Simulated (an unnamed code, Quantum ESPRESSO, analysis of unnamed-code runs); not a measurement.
# Calculated records

### Li2CdCl4 (Imma), nudged elastic band: V_Cd hop (3.8 Å) (q = −2) (Quantum ESPRESSO)

The cell holds 55 atoms: 16 Li, 7 Cd and 32 Cl. Cell: a = 12.949 Å, b = 12.809 Å, c = 10.609 Å, α = 66.4°, β = 65.0°, γ = 48.6°. It derives from Li2CdCl4 (space group Imma). Nearest the centre at fractional (0.125, 0.875, 0.625): Cd17 at 1.71 Å, Cl28 at 1.91 Å, Cl39 at 1.91 Å, Li5 at 3.01 Å, Li12 at 3.01 Å, Cl32 at 3.11 Å, Cl27 at 3.21 Å, Cl45 at 3.32 Å. The cell carries charge −2.

- method: Quantum ESPRESSO plane-wave DFT, PBEsol, GBRV 1.5 PBEsol potentials; relaxation of all atoms of a defect supercell at fixed charge in a uniform background (and 1 further level or step)
- program: Quantum ESPRESSO 7.5
- settings of one run: cutoff 544.228 eV, 183 bands, valence Li: 3.0, Cl: 7.0, Cd: 12.0 e, potential kinds Li: us, Cl: us, Cd: us, k points one point (1/4, 1/4, 1/4)
- cost: 3 runs, 30 min in all on 16 MPI ranks of Intel Xeon 6975P-C (Granite Rapids), shared host (the runs of this entry)
- notes: The cell carries charge −2 in a uniform background. The program’s warnings: SCF correction compared to forces is large and negative rho. With an assumed prefactor of 1e13 per second it gives one hop a second along this one path at about 150 K; whether such hops link up through the crystal wasn’t checked. What this leaves open: one k-point off the zone centre stands for the whole zone; spin–orbit coupling, which can matter with heavy atoms, is left out.
- barrier forward: 0.39 eV (in doubt, see below)
- barrier backward: 0.39 eV
- end less start: 0.00 eV
- hop length: 3.43 Å
- band iterations, as the log counts them: 6

The top of the band lies 0.39 eV above the start and 0.39 eV above the end, which are alike in energy and neighbours. The path has 2 maxima, and only the highest was climbed.

[Hosts, paths, dates, database ids (printed as entryN), source tags and the programs' standing remarks are cut or masked in the printed files.]
